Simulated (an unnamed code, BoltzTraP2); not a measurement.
## Strain and the band edges of KErS2: cost of one run

unnamed code; DFT PBEsol+U, scalar-relativistic, plane waves, PAW. The cell holds 4 atoms.

input.yaml reads:

```yaml
crystal:
  lattice:
    - [1.9713454528, 1.1438762089, 7.2215626702]
    - [-1.9713454528, 1.1438762089, 7.2215626702]
    - [0.0, -2.2877524178, 7.2215626702]
  atoms:
    - { symbol: K, position: [1.0, 0.0, 0.0] }
    - { symbol: Er, position: [0.5, 0.5, 0.5], spin: 3.28 }
    - { symbol: S, position: [0.2337819365, 0.2337819365, 0.2337819365] }
    - { symbol: S, position: [0.7662180635, 0.7662180635, 0.7662180635] }
kpoints:
  mp_grid: { grid: [6, 6, 6] }
hamiltonian:
  xc: pbesol
  hubbard: { sites: [{ species: Er, l: f, u_eff: 6.0 }] }
scf:
  occupations: { method: gaussian, width: 0.01 }
  n_extra_bands: 7
output:
  forces: true
  stress: true
  eigenvalues: true
  populations: true
  eigenstates:
    kpoints: [[0.5, 0.0, 0.0], [0.0, 0.5, 0.0], [0.0, 0.0, 0.5], [0.0, 0.0, 0.0]]
  write_potential: true
  volumetric_format: npy
magnetization:
  spin_polarized: true
relax:
  adjacent_minimum: "off"
  f_tol: 0.002
  max_steps: 30
```

The run is started by

```console
> dft run input.yaml --threads 2 --pin off --max-ram 5120MiB --backend cpu --events-out ev --progress --plain --runs-dir out
```

The cutoff in use is 420 eV. For reference, a run of the same kind (4 atoms, 32 k-points, 29 bands, 1,987 plane waves and two spins; 62 SCF cycles) took 14 s and 0.64 GiB on the same hardware.

In doubt: warnings of the run leave room for a lower electronic state (in some of the runs), so energies may not be the lowest and differences between runs may mislead; a part-filled 4f shell, where there is one, can sit in one of many states, so energies may not be the lowest and differences between runs may mislead.

What time and memory should one allow on 2 threads of AMD EPYC 9R45, shared host?

A cutoff of 420 eV is a sphere of radius 10.5 Å⁻¹, so a cell of 98 Å³ holds about V·G³/6π² = 1,910 plane waves. Symmetry cuts the 6×6×6 mesh from 216 to 68 points. The run has 68 k-points, 29 bands, 1,959 plane waves and two spins. Taking the work of a cycle as k-points × spins × bands × plane waves, that is 2.1 times the reference, or 29 s at the reference's 62 cycles. The run needed 89 SCF cycles over 4 ionic steps, which makes it about 42 s. One copy of the wavefunctions takes 0.12 GiB at 16 bytes a coefficient, against 0.055 GiB in the reference; grids, projectors and work arrays come on top. Measured: about 37 s, with a peak of 0.8 GiB. The estimate holds within 25 %.

[Launcher and loader lines and one remark on files are left out of these logs.]

[Logs are printed without paths, hosts, clocks, repeated set-up lines and the standing remarks that a program may print on its own settings, such as how far it seeks lower states.]

[Hosts, paths, dates, database ids (printed as entryN), source tags and the programs' standing remarks are cut or masked in the printed files.]
